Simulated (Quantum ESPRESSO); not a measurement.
# CaMn2P2: energy against a fixed spin moment

Wanted: E(M) for CaMn2P2 from a parallel start.

Program: Quantum ESPRESSO 7.5. Level of theory: PBEsol; plane waves with GBRV 1.5 PBEsol potentials, no spin-orbit coupling. Results are calculated unless marked as measured.

**1. The starting structure**

It takes space group P-3m1 (No. 164, trigonal). Conventional cell: a = 3.795 Å, b = 3.795 Å, c = 6.782 Å, α = 90.00°, β = 90.00°, γ = 120.00°. Ca has 6 P at 2.91 Å nearest. Nearest to Mn lie 4 P at 2.27 to 2.30 Å. Nearest to P lie 4 Mn at 2.27 to 2.30 Å and 3 Ca at 2.91 Å. Farther neighbours are not listed.

The cell comes from Materials Project 2023-11-01, a database of computed structures, and need not be the stable phase.

**2. The free run**

File pw.in:

```
&CONTROL
  calculation = 'scf'
  prefix = 'pwscf'
  outdir = './tmp'
  pseudo_dir = './pseudo'
  disk_io = 'nowf'
/
&SYSTEM
  ibrav = 0
  celldm(1) = 8
  nat = 5
  ntyp = 3
  ecutwfc = 40
  ecutrho = 280
  nbnd = 38
  occupations = 'smearing'
  smearing = 'fd'
  degauss = 0.00734986
  nspin = 2
  starting_magnetization(1) = 0
  starting_magnetization(2) = 0.2333
  starting_magnetization(3) = 0
/
&ELECTRONS
  conv_thr = 1d-08
  electron_maxstep = 150
  mixing_beta = 0.3
/
ATOMIC_SPECIES
Ca     40.0780 ca_pbesol_v1.uspp.F.UPF
Mn     54.9380 mn_pbesol_v1.5.uspp.F.UPF
P      30.9738 p_pbesol_v1.5.uspp.F.UPF
CELL_PARAMETERS alat
   0.8963336499612    0.0000000000000    0.0000000000000
  -0.4481668249806    0.7762477111383    0.0000000000000
   0.0000000000000    0.0000000000000    1.6019548509155
ATOMIC_POSITIONS crystal
Ca      0.0000000000    0.0000000000    0.0000000000
Mn      0.3333333300    0.6666666700    0.6166500000
Mn      0.6666666700    0.3333333300    0.3833500000
P       0.6666666700    0.3333333300    0.7180050000
P       0.3333333300    0.6666666700    0.2819950000
K_POINTS automatic
8 8 4 0 0 0
```

Run with:

```
> OMP_NUM_THREADS=1 mpirun -n 2 pw.x -nk 2 -in pw.in > pw.out
```

The program printed:

```text
Program PWSCF v.7.5 starts

     Message from routine setup:
     using ibrav=0 with symmetry is DISCOURAGED, use correct ibrav instead

     K-points division:     npool     =       2
     Subspace diagonalization in iterative solution of the eigenvalue problem:

     G-vector sticks info
     --------------------
     sticks:   dense  smooth     PW     G-vecs:    dense   smooth      PW
     Sum        1003     571    163                44991    19485    3191

     Using Slab Decomposition

     bravais-lattice index     =            0
     lattice parameter (alat)  =       8.0000  a.u.
     unit-cell volume          =     570.6769 (a.u.)^3
     number of atoms/cell      =            5
     number of atomic types    =            3
     number of electrons       =        50.00
     number of Kohn-Sham states=           38
     kinetic-energy cutoff     =      40.0000  Ry
     charge density cutoff     =     280.0000  Ry
     scf convergence threshold =      1.0E-08
     mixing beta               =       0.3000
     number of iterations used =            8  plain     mixing
     Exchange-correlation= SLA  PW   PSX  PSC
                           (   1   4  10   8   0   0   0)

     celldm(1)=   8.000000  celldm(2)=   0.000000  celldm(3)=   0.000000
     celldm(4)=   0.000000  celldm(5)=   0.000000  celldm(6)=   0.000000

     crystal axes: (cart. coord. in units of alat)
               a(1) = (   0.896334   0.000000   0.000000 )
               a(2) = (  -0.448167   0.776248   0.000000 )
               a(3) = (   0.000000   0.000000   1.601955 )

     reciprocal axes: (cart. coord. in units 2 pi/alat)
               b(1) = (  1.115656  0.644124 -0.000000 )
               b(2) = (  0.000000  1.288249  0.000000 )
               b(3) = (  0.000000 -0.000000  0.624237 )

     PseudoPot. # 1 for Ca read from file:
     ca_pbesol_v1.uspp.F.UPF
     Pseudo is Ultrasoft + core correction, Zval = 10.0
     Generated by new atomic code, or converted to UPF format
     Using radial grid of  845 points,  6 beta functions with:
                l(1) =   0
                l(2) =   0
                l(3) =   1
                l(4) =   1
                l(5) =   2
                l(6) =   2
     Q(r) pseudized with  8 coefficients,  rinner =    1.500   1.500   1.500
                                                       1.500   1.500

     PseudoPot. # 2 for Mn read from file:
     mn_pbesol_v1.5.uspp.F.UPF
     Pseudo is Ultrasoft + core correction, Zval = 15.0
     Generated by new atomic code, or converted to UPF format
     Using radial grid of  859 points,  6 beta functions with:
                l(1) =   0
                l(2) =   0
                l(3) =   1
                l(4) =   1
                l(5) =   2
                l(6) =   2
     Q(r) pseudized with  8 coefficients,  rinner =    0.950   0.950   0.950
                                                       0.950   0.950

     PseudoPot. # 3 for P  read from file:
     p_pbesol_v1.5.uspp.F.UPF
     Pseudo is Ultrasoft + core correction, Zval =  5.0
     Generated by new atomic code, or converted to UPF format
     Using radial grid of  903 points,  6 beta functions with:
                l(1) =   0
                l(2) =   0
                l(3) =   1
                l(4) =   1
                l(5) =   2
                l(6) =   2
     Q(r) pseudized with  8 coefficients,  rinner =    1.300   1.300   1.300
                                                       1.300   1.300

     atomic species   valence    mass     pseudopotential
     Ca               10.00    40.07800     Ca( 1.00)
     Mn               15.00    54.93800     Mn( 1.00)
     P                 5.00    30.97380     P ( 1.00)

     Starting magnetic structure
     atomic species   magnetization
     Ca              0.000
     Mn              0.233
     P               0.000

     12 Sym. Ops., with inversion, found

   Cartesian axes

     site n.     atom                  positions (alat units)
         1        Ca     tau(   1) = (   0.0000000   0.0000000   0.0000000  )
         2        Mn     tau(   2) = (  -0.0000000   0.5174985   0.9878455  )
         3        Mn     tau(   3) = (   0.4481668   0.2587492   0.6141094  )
         4        P      tau(   4) = (   0.4481668   0.2587492   1.1502116  )
         5        P      tau(   5) = (  -0.0000000   0.5174985   0.4517433  )

     number of k points=    35  Fermi-Dirac smearing, width (Ry)=  0.0073
                       cart. coord. in units 2pi/alat
        k(    1) = (   0.0000000   0.0000000   0.0000000), wk =   0.0039062
        k(    2) = (   0.0000000   0.0000000   0.1560593), wk =   0.0078125
        k(    3) = (   0.0000000   0.0000000  -0.3121187), wk =   0.0039062
        k(    4) = (   0.0000000   0.1610311   0.0000000), wk =   0.0234375
        k(    5) = (   0.0000000   0.1610311   0.1560593), wk =   0.0234375
        [... 30 further k-points ...]

     Dense  grid:    44991 G-vectors     FFT dimensions: (  40,  40,  72)

     Smooth grid:    19485 G-vectors     FFT dimensions: (  30,  30,  54)

     Check: negative core charge=   -0.000031
     Generating pointlists ...
     new r_m :   0.2834 (alat units)  2.2669 (a.u.) for type    1
     new r_m :   0.2211 (alat units)  1.7691 (a.u.) for type    2
     new r_m :   0.2211 (alat units)  1.7691 (a.u.) for type    3

     Initial potential from superposition of free atoms

     starting charge      48.9944, renormalised to      50.0000
     Starting wfcs are   44 randomized atomic wfcs

     Self-consistent Calculation

     iteration #  1     ecut=    40.00 Ry     beta= 0.30
     Davidson diagonalization with overlap
     ethr =  1.00E-02,  avg # of iterations =  3.7

     total energy              =    -527.76981147 Ry
     estimated scf accuracy    <       1.79568823 Ry

     total magnetization       =     4.35 Bohr mag/cell
     absolute magnetization    =     4.79 Bohr mag/cell

     iteration #  2     ecut=    40.00 Ry     beta= 0.30
     Davidson diagonalization with overlap
     ethr =  3.59E-03,  avg # of iterations =  2.5

     total energy              =    -527.93378302 Ry
     estimated scf accuracy    <       1.82821490 Ry

     total magnetization       =     4.38 Bohr mag/cell
     absolute magnetization    =     4.98 Bohr mag/cell

     iteration #  3     ecut=    40.00 Ry     beta= 0.30
     Davidson diagonalization with overlap
     ethr =  3.59E-03,  avg # of iterations =  1.1

     total energy              =    -528.18593000 Ry
     estimated scf accuracy    <       0.24470583 Ry

     total magnetization       =     4.58 Bohr mag/cell
     absolute magnetization    =     5.13 Bohr mag/cell

     [... further iterations left out ...]

     iteration # 11     ecut=    40.00 Ry     beta= 0.30
     Davidson diagonalization with overlap
     ethr =  5.23E-09,  avg # of iterations =  2.8

     total energy              =    -528.22295597 Ry
     estimated scf accuracy    <       0.00000134 Ry

     total magnetization       =     3.80 Bohr mag/cell
     absolute magnetization    =     4.30 Bohr mag/cell

     iteration # 12     ecut=    40.00 Ry     beta= 0.30
     Davidson diagonalization with overlap
     ethr =  2.67E-09,  avg # of iterations =  2.0

     total energy              =    -528.22295639 Ry
     estimated scf accuracy    <       0.00000011 Ry

     total magnetization       =     3.80 Bohr mag/cell
     absolute magnetization    =     4.30 Bohr mag/cell

     iteration # 13     ecut=    40.00 Ry     beta= 0.30
     Davidson diagonalization with overlap
     ethr =  2.11E-10,  avg # of iterations =  2.7

     total energy              =    -528.22295646 Ry
     estimated scf accuracy    <       0.00000004 Ry

     total magnetization       =     3.80 Bohr mag/cell
     absolute magnetization    =     4.30 Bohr mag/cell

     iteration # 14     ecut=    40.00 Ry     beta= 0.30
     Davidson diagonalization with overlap
     ethr =  7.23E-11,  avg # of iterations =  2.9

     Magnetic moment per site  (integrated on atomic sphere of radius R)
     atom   1 (R=0.283)  charge=  8.3566  magn= -0.0039
     atom   2 (R=0.221)  charge= 12.8521  magn=  1.8286
     atom   3 (R=0.221)  charge= 12.8521  magn=  1.8286
     atom   4 (R=0.221)  charge=  2.6789  magn= -0.0751
     atom   5 (R=0.221)  charge=  2.6789  magn= -0.0751

     End of self-consistent calculation

     [... lines left out ...]
     the Fermi energy is    10.8977 ev

!    total energy              =    -528.22295650 Ry
     estimated scf accuracy    <          3.2E-09 Ry
     smearing contrib. (-TS)   =      -0.00826400 Ry
     internal energy E=F+TS    =    -528.21469249 Ry

     The total energy is F=E-TS. E is the sum of the following terms:
     one-electron contribution =    -340.19269728 Ry
     hartree contribution      =     188.49789932 Ry
     xc contribution           =     -76.34878690 Ry
     ewald contribution        =    -300.17110763 Ry

     total magnetization       =     3.80 Bohr mag/cell
     absolute magnetization    =     4.30 Bohr mag/cell

     convergence has been achieved in  14 iterations

=------------------------------------------------------------------------------=
   JOB DONE.
=------------------------------------------------------------------------------=
```

It took 73 s on 2 MPI ranks of Intel Xeon 6975P-C (Granite Rapids), shared host; peak memory 0.41 GiB; 2.4 min of CPU time.

Spin moment in the atom's sphere by atom:

| atom | spin moment in the atom's sphere (μB) |
| --- | --- |
| Ca1 | 0.00 |
| Mn2 | 1.83 |
| Mn3 | 1.83 |
| P4 | -0.08 |
| P5 | -0.08 |

This step gave:

```yaml
smearing_term_ts: 0.1124 eV
magnetization: 3.798 μB
absolute_magnetization: 4.298 μB
final_state: ferromagnetic
```

**3. Moment fixed at 0 μB**

The two spin channels are filled to separate Fermi energies, so that the total moment meets the target. Half of the up one less the down one is the slope dE/dM.

pw.in, as its differences from that of step 2:

```diff
@@ -14,3 +14,3 @@
   ecutrho = 280
-  nbnd = 38
+  nbnd = 37
   occupations = 'smearing'
@@ -20,4 +20,5 @@
   starting_magnetization(1) = 0
-  starting_magnetization(2) = 0.2333
+  starting_magnetization(2) = 0.0117
   starting_magnetization(3) = 0
+  tot_magnetization = 0
 /
```

The program printed:

```text
     [... lines left out ...]
Program PWSCF v.7.5 starts
     [... lines left out ...]
     number of atoms/cell      =            5
     [... lines left out ...]
     number of electrons       =        50.00 (up:  25.00, down:  25.00)
     number of Kohn-Sham states=           37
     kinetic-energy cutoff     =      40.0000  Ry
     charge density cutoff     =     280.0000  Ry
     scf convergence threshold =      1.0E-08
     [... lines left out ...]
     12 Sym. Ops., with inversion, found
     [... lines left out ...]
     number of k points=    35  Fermi-Dirac smearing, width (Ry)=  0.0073
     [... lines left out ...]
     iteration # 15     ecut=    40.00 Ry     beta= 0.30
     [... lines left out ...]
     Magnetic moment per site  (integrated on atomic sphere of radius R)
     atom   1 (R=0.283)  charge=  8.3501  magn= -0.0000
     atom   2 (R=0.221)  charge= 12.8575  magn=  0.0000
     atom   3 (R=0.221)  charge= 12.8575  magn=  0.0000
     atom   4 (R=0.221)  charge=  2.6696  magn= -0.0000
     atom   5 (R=0.221)  charge=  2.6696  magn= -0.0000
     [... lines left out ...]
     the spin up/dw Fermi energies are    10.7953   10.7953 ev
!    total energy              =    -528.19917746 Ry
     estimated scf accuracy    <          5.1E-09 Ry
     smearing contrib. (-TS)   =      -0.01638803 Ry
     [... lines left out ...]
     total magnetization       =    -0.00 Bohr mag/cell
     absolute magnetization    =     0.00 Bohr mag/cell
     convergence has been achieved in  15 iterations
```

It took 75 s on 2 MPI ranks; peak memory 0.41 GiB.

This step gave:

- magnetization: 0 μB
- absolute magnetization: 0 μB
- half the difference of the two Fermi energies: 0 meV
- largest moment: 0 μB

**4. Moment fixed at 0.513 μB**

pw.in, as its differences from that of step 3:

```diff
@@ -20,5 +20,5 @@
   starting_magnetization(1) = 0
-  starting_magnetization(2) = 0.0117
+  starting_magnetization(2) = 0.0171
   starting_magnetization(3) = 0
-  tot_magnetization = 0
+  tot_magnetization = 0.513
 /
```

The program printed:

```text
     [... lines left out ...]
Program PWSCF v.7.5 starts
     [... lines left out ...]
     number of atoms/cell      =            5
     [... lines left out ...]
     number of electrons       =        50.00 (up:  25.26, down:  24.74)
     number of Kohn-Sham states=           37
     kinetic-energy cutoff     =      40.0000  Ry
     charge density cutoff     =     280.0000  Ry
     scf convergence threshold =      1.0E-08
     [... lines left out ...]
     12 Sym. Ops., with inversion, found
     [... lines left out ...]
     number of k points=    35  Fermi-Dirac smearing, width (Ry)=  0.0073
     [... lines left out ...]
     iteration # 15     ecut=    40.00 Ry     beta= 0.30
     [... lines left out ...]
     Magnetic moment per site  (integrated on atomic sphere of radius R)
     atom   1 (R=0.283)  charge=  8.3503  magn= -0.0099
     atom   2 (R=0.221)  charge= 12.8575  magn=  0.2753
     atom   3 (R=0.221)  charge= 12.8575  magn=  0.2753
     atom   4 (R=0.221)  charge=  2.6696  magn= -0.0164
     atom   5 (R=0.221)  charge=  2.6696  magn= -0.0164
     [... lines left out ...]
     the spin up/dw Fermi energies are    10.7534   10.8486 ev
!    total energy              =    -528.20008858 Ry
     estimated scf accuracy    <          6.0E-09 Ry
     smearing contrib. (-TS)   =      -0.01601792 Ry
     [... lines left out ...]
     total magnetization       =     0.51 Bohr mag/cell
     absolute magnetization    =     0.68 Bohr mag/cell
     convergence has been achieved in  15 iterations
```

It took 78 s on 2 MPI ranks; peak memory 0.4 GiB; 2.6 min of CPU time.

Spin moment in the atom's sphere by atom:

| atom | spin moment in the atom's sphere (μB) |
| --- | --- |
| Ca1 | -0.010 |
| Mn2 | 0.275 |
| Mn3 | 0.275 |
| P4 | -0.016 |
| P5 | -0.016 |

This step gave:

* magnetization: 0.513 μB
* absolute magnetization: 0.683 μB
* half the difference of the two Fermi energies: -47.6 meV

**5. Moment fixed at 1.025 μB**

pw.in, as its differences from that of step 4:

```diff
@@ -14,3 +14,3 @@
   ecutrho = 280
-  nbnd = 37
+  nbnd = 38
   occupations = 'smearing'
@@ -20,5 +20,5 @@
   starting_magnetization(1) = 0
-  starting_magnetization(2) = 0.0171
+  starting_magnetization(2) = 0.0342
   starting_magnetization(3) = 0
-  tot_magnetization = 0.513
+  tot_magnetization = 1.025
 /
```

The program printed:

```text
     [... lines left out ...]
Program PWSCF v.7.5 starts
     [... lines left out ...]
     number of atoms/cell      =            5
     [... lines left out ...]
     number of electrons       =        50.00 (up:  25.51, down:  24.49)
     number of Kohn-Sham states=           38
     kinetic-energy cutoff     =      40.0000  Ry
     charge density cutoff     =     280.0000  Ry
     scf convergence threshold =      1.0E-08
     [... lines left out ...]
     12 Sym. Ops., with inversion, found
     [... lines left out ...]
     number of k points=    35  Fermi-Dirac smearing, width (Ry)=  0.0073
     [... lines left out ...]
     iteration # 15     ecut=    40.00 Ry     beta= 0.30
     [... lines left out ...]
     Magnetic moment per site  (integrated on atomic sphere of radius R)
     atom   1 (R=0.283)  charge=  8.3508  magn= -0.0182
     atom   2 (R=0.221)  charge= 12.8576  magn=  0.5463
     atom   3 (R=0.221)  charge= 12.8576  magn=  0.5463
     atom   4 (R=0.221)  charge=  2.6699  magn= -0.0323
     atom   5 (R=0.221)  charge=  2.6699  magn= -0.0323
     [... lines left out ...]
     the spin up/dw Fermi energies are    10.7304   10.9048 ev
!    total energy              =    -528.20265867 Ry
     estimated scf accuracy    <          8.8E-10 Ry
     smearing contrib. (-TS)   =      -0.01512118 Ry
     [... lines left out ...]
     total magnetization       =     1.03 Bohr mag/cell
     absolute magnetization    =     1.35 Bohr mag/cell
     convergence has been achieved in  15 iterations
```

It took 84 s on 2 MPI ranks; peak memory 0.41 GiB; 2.8 min of CPU time.

Read from the output:

| Property | Result |
| --- | --- |
| magnetization | 1.025 μB |
| absolute magnetization | 1.349 μB |
| half the difference of the two Fermi energies | -87.2 meV |
| largest moment | 0.5463 μB |

**6. The curve**

The runs not shown differ in the target, the start and the number of states alone. The point at 3.80 μB is the free run, entered with slope zero.

The energy over the lowest by total spin moment:

| total spin moment (μB a cell) | energy over the lowest (meV a cell) |
| --- | --- |
| 0.00 | 324 |
| 0.51 | 311 |
| 1.02 | 276 |
| 1.54 | 224 |
| 2.05 | 160 |
| 2.56 | 93.8 |
| 3.08 | 37.0 |
| 3.59 | 3.37 |
| 3.80 | 0 |
| 4.10 | 7.37 |
| 4.61 | 55.0 |
| 5.13 | 149 |

Table of dE/dM by total spin moment:

| total spin moment (μB a cell) | dE/dM (meV/μB) |
| --- | --- |
| 0.00 | -0.0243 |
| 0.51 | -47.6 |
| 1.02 | -87.2 |
| 1.54 | -115 |
| 2.05 | -130 |
| 2.56 | -124 |
| 3.08 | -93.3 |
| 3.59 | -32.0 |
| 3.80 | 0 |
| 4.10 | 48.9 |
| 4.61 | 138 |
| 5.13 | 231 |

Largest site moment against total spin moment:

| total spin moment (μB a cell) | largest site moment (μB) |
| --- | --- |
| 0.00 | 3.9e-5 |
| 0.51 | 0.275 |
| 1.02 | 0.546 |
| 1.54 | 0.811 |
| 2.05 | 1.07 |
| 2.56 | 1.31 |
| 3.08 | 1.54 |
| 3.59 | 1.75 |
| 3.80 | 1.83 |
| 4.10 | 1.94 |
| 4.61 | 2.12 |
| 5.13 | 2.29 |

**7. Results**

```yaml
moment_of_the_free_run: 3.80 μB a cell
energy_at_zero_total_moment: 324 meV a cell over the lowest
delta_e_delta_m2_from_the_lowest_point_to_4p10_and_to_3p59_mu_b: 80 and 77 meV/μB²
```

**Reading.** At zero total moment the site moments vanish, so the 324 meV a cell is the energy of forming them. The points show one minimum alone. All runs start parallel; opposed orders may lie lower. Energies are free energies at an electronic temperature of 1160 K, which lowers moments and differences where the moments are itinerant.

[Logs and program files are shortened in this print: banners, set-up blocks, solver, clock and traceback lines can be left out without a mark of their own.]

[Logs are printed without paths, hosts, clocks, repeated set-up lines and the standing remarks that a program may print on its own settings, such as how far it seeks lower states.]

[Hosts, paths, dates, database ids (printed as entryN), source tags and the programs' standing remarks are cut or masked in the printed files.]

[Where a cell is said to come from a database of computed structures, the database is the Materials Project.]
